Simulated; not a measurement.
Planning a run of the program on CdPS3 (C2/m). The input:

```yaml
crystal:
  lattice:
    - [3.0560560242, -5.2941083876, -0.0068012988]
    - [3.0560560242, 5.2941083876, -0.0068012988]
    - [-1.9866565637, 0.0, 6.4138167793]
  atoms:
    - { symbol: Cd, position: [0.3322657876, 0.6677342124, 0.0] }
    - { symbol: Cd, position: [0.6677342124, 0.3322657876, 0.0] }
    - { symbol: P, position: [0.0566823249, 0.0566823249, 0.1739264256] }
    - { symbol: P, position: [0.9433176751, 0.9433176751, 0.8260735744] }
    - { symbol: S, position: [0.4036489818, 0.0852017262, 0.2628028807] }
    - { symbol: S, position: [0.9147982738, 0.5963510182, 0.7371971193] }
    - { symbol: S, position: [0.2349177967, 0.2349177967, 0.7408564285] }
    - { symbol: S, position: [0.7650822033, 0.7650822033, 0.2591435715] }
    - { symbol: S, position: [0.5963510182, 0.9147982738, 0.7371971193] }
    - { symbol: S, position: [0.0852017262, 0.4036489818, 0.2628028807] }
kpoints:
  mp_grid: { grid: [2, 2, 2] }
  band_path:
    path:
      - [0.0, 0.0, 0.0]
      - [-0.5, 0.5, 0.0]
      - [-0.5, 0.5, 0.5]
      - [0.0, 0.0, 0.5]
      - [-0.5, 0.0, 0.5]
      - [-0.5, 0.0, 0.0]
    npoints: 1
hamiltonian:
  xc: hse06
  pseudopotentials: { kind: paw, paw: { folder: soft_1 } }
scf:
  occupations: { method: fixed }
  n_extra_bands: 7
output:
  eigenvalues: true
```

```sh
dft run input.yaml --threads 2 --pin off --max-ram 92160MiB --backend cuda --events-out ev --progress --plain --runs-dir out --devices 1 --max-vram 13GiB
```

**Question.** How long will it take on 1 × NVIDIA H100 80GB HBM3 (shared by 6 runs) with 2 threads of AMD EPYC 7R13 (Zen 3), shared host, and how much memory?

It took 19 s; on shared hardware allow 9.3 s to 37 s. Peak host memory was 1.2 GiB. The sizes that set the cost: 4025 plane waves a state, 6 irreducible k points and 16 SCF cycles.

Exact exchange couples every pair of k points and filled bands, so it costs far more than a semilocal run.

[Paths, hosts, dates, memory and timing lines, banners, echoed tables and standing remarks are left out of the program output.]

[Logs are printed without paths, hosts, clocks, repeated set-up lines and the standing remarks that a program may print on its own settings, such as how far it seeks lower states.]

[Runs of the session that timed out or met a known fault of the program may be left out.]

[Cells called generated may have been cut or substituted from an entry of the Crystallography Open Database or the Materials Project.]

[Hosts, paths, dates, database ids (printed as entryN), source tags and the programs' standing remarks are cut or masked in the printed files.]
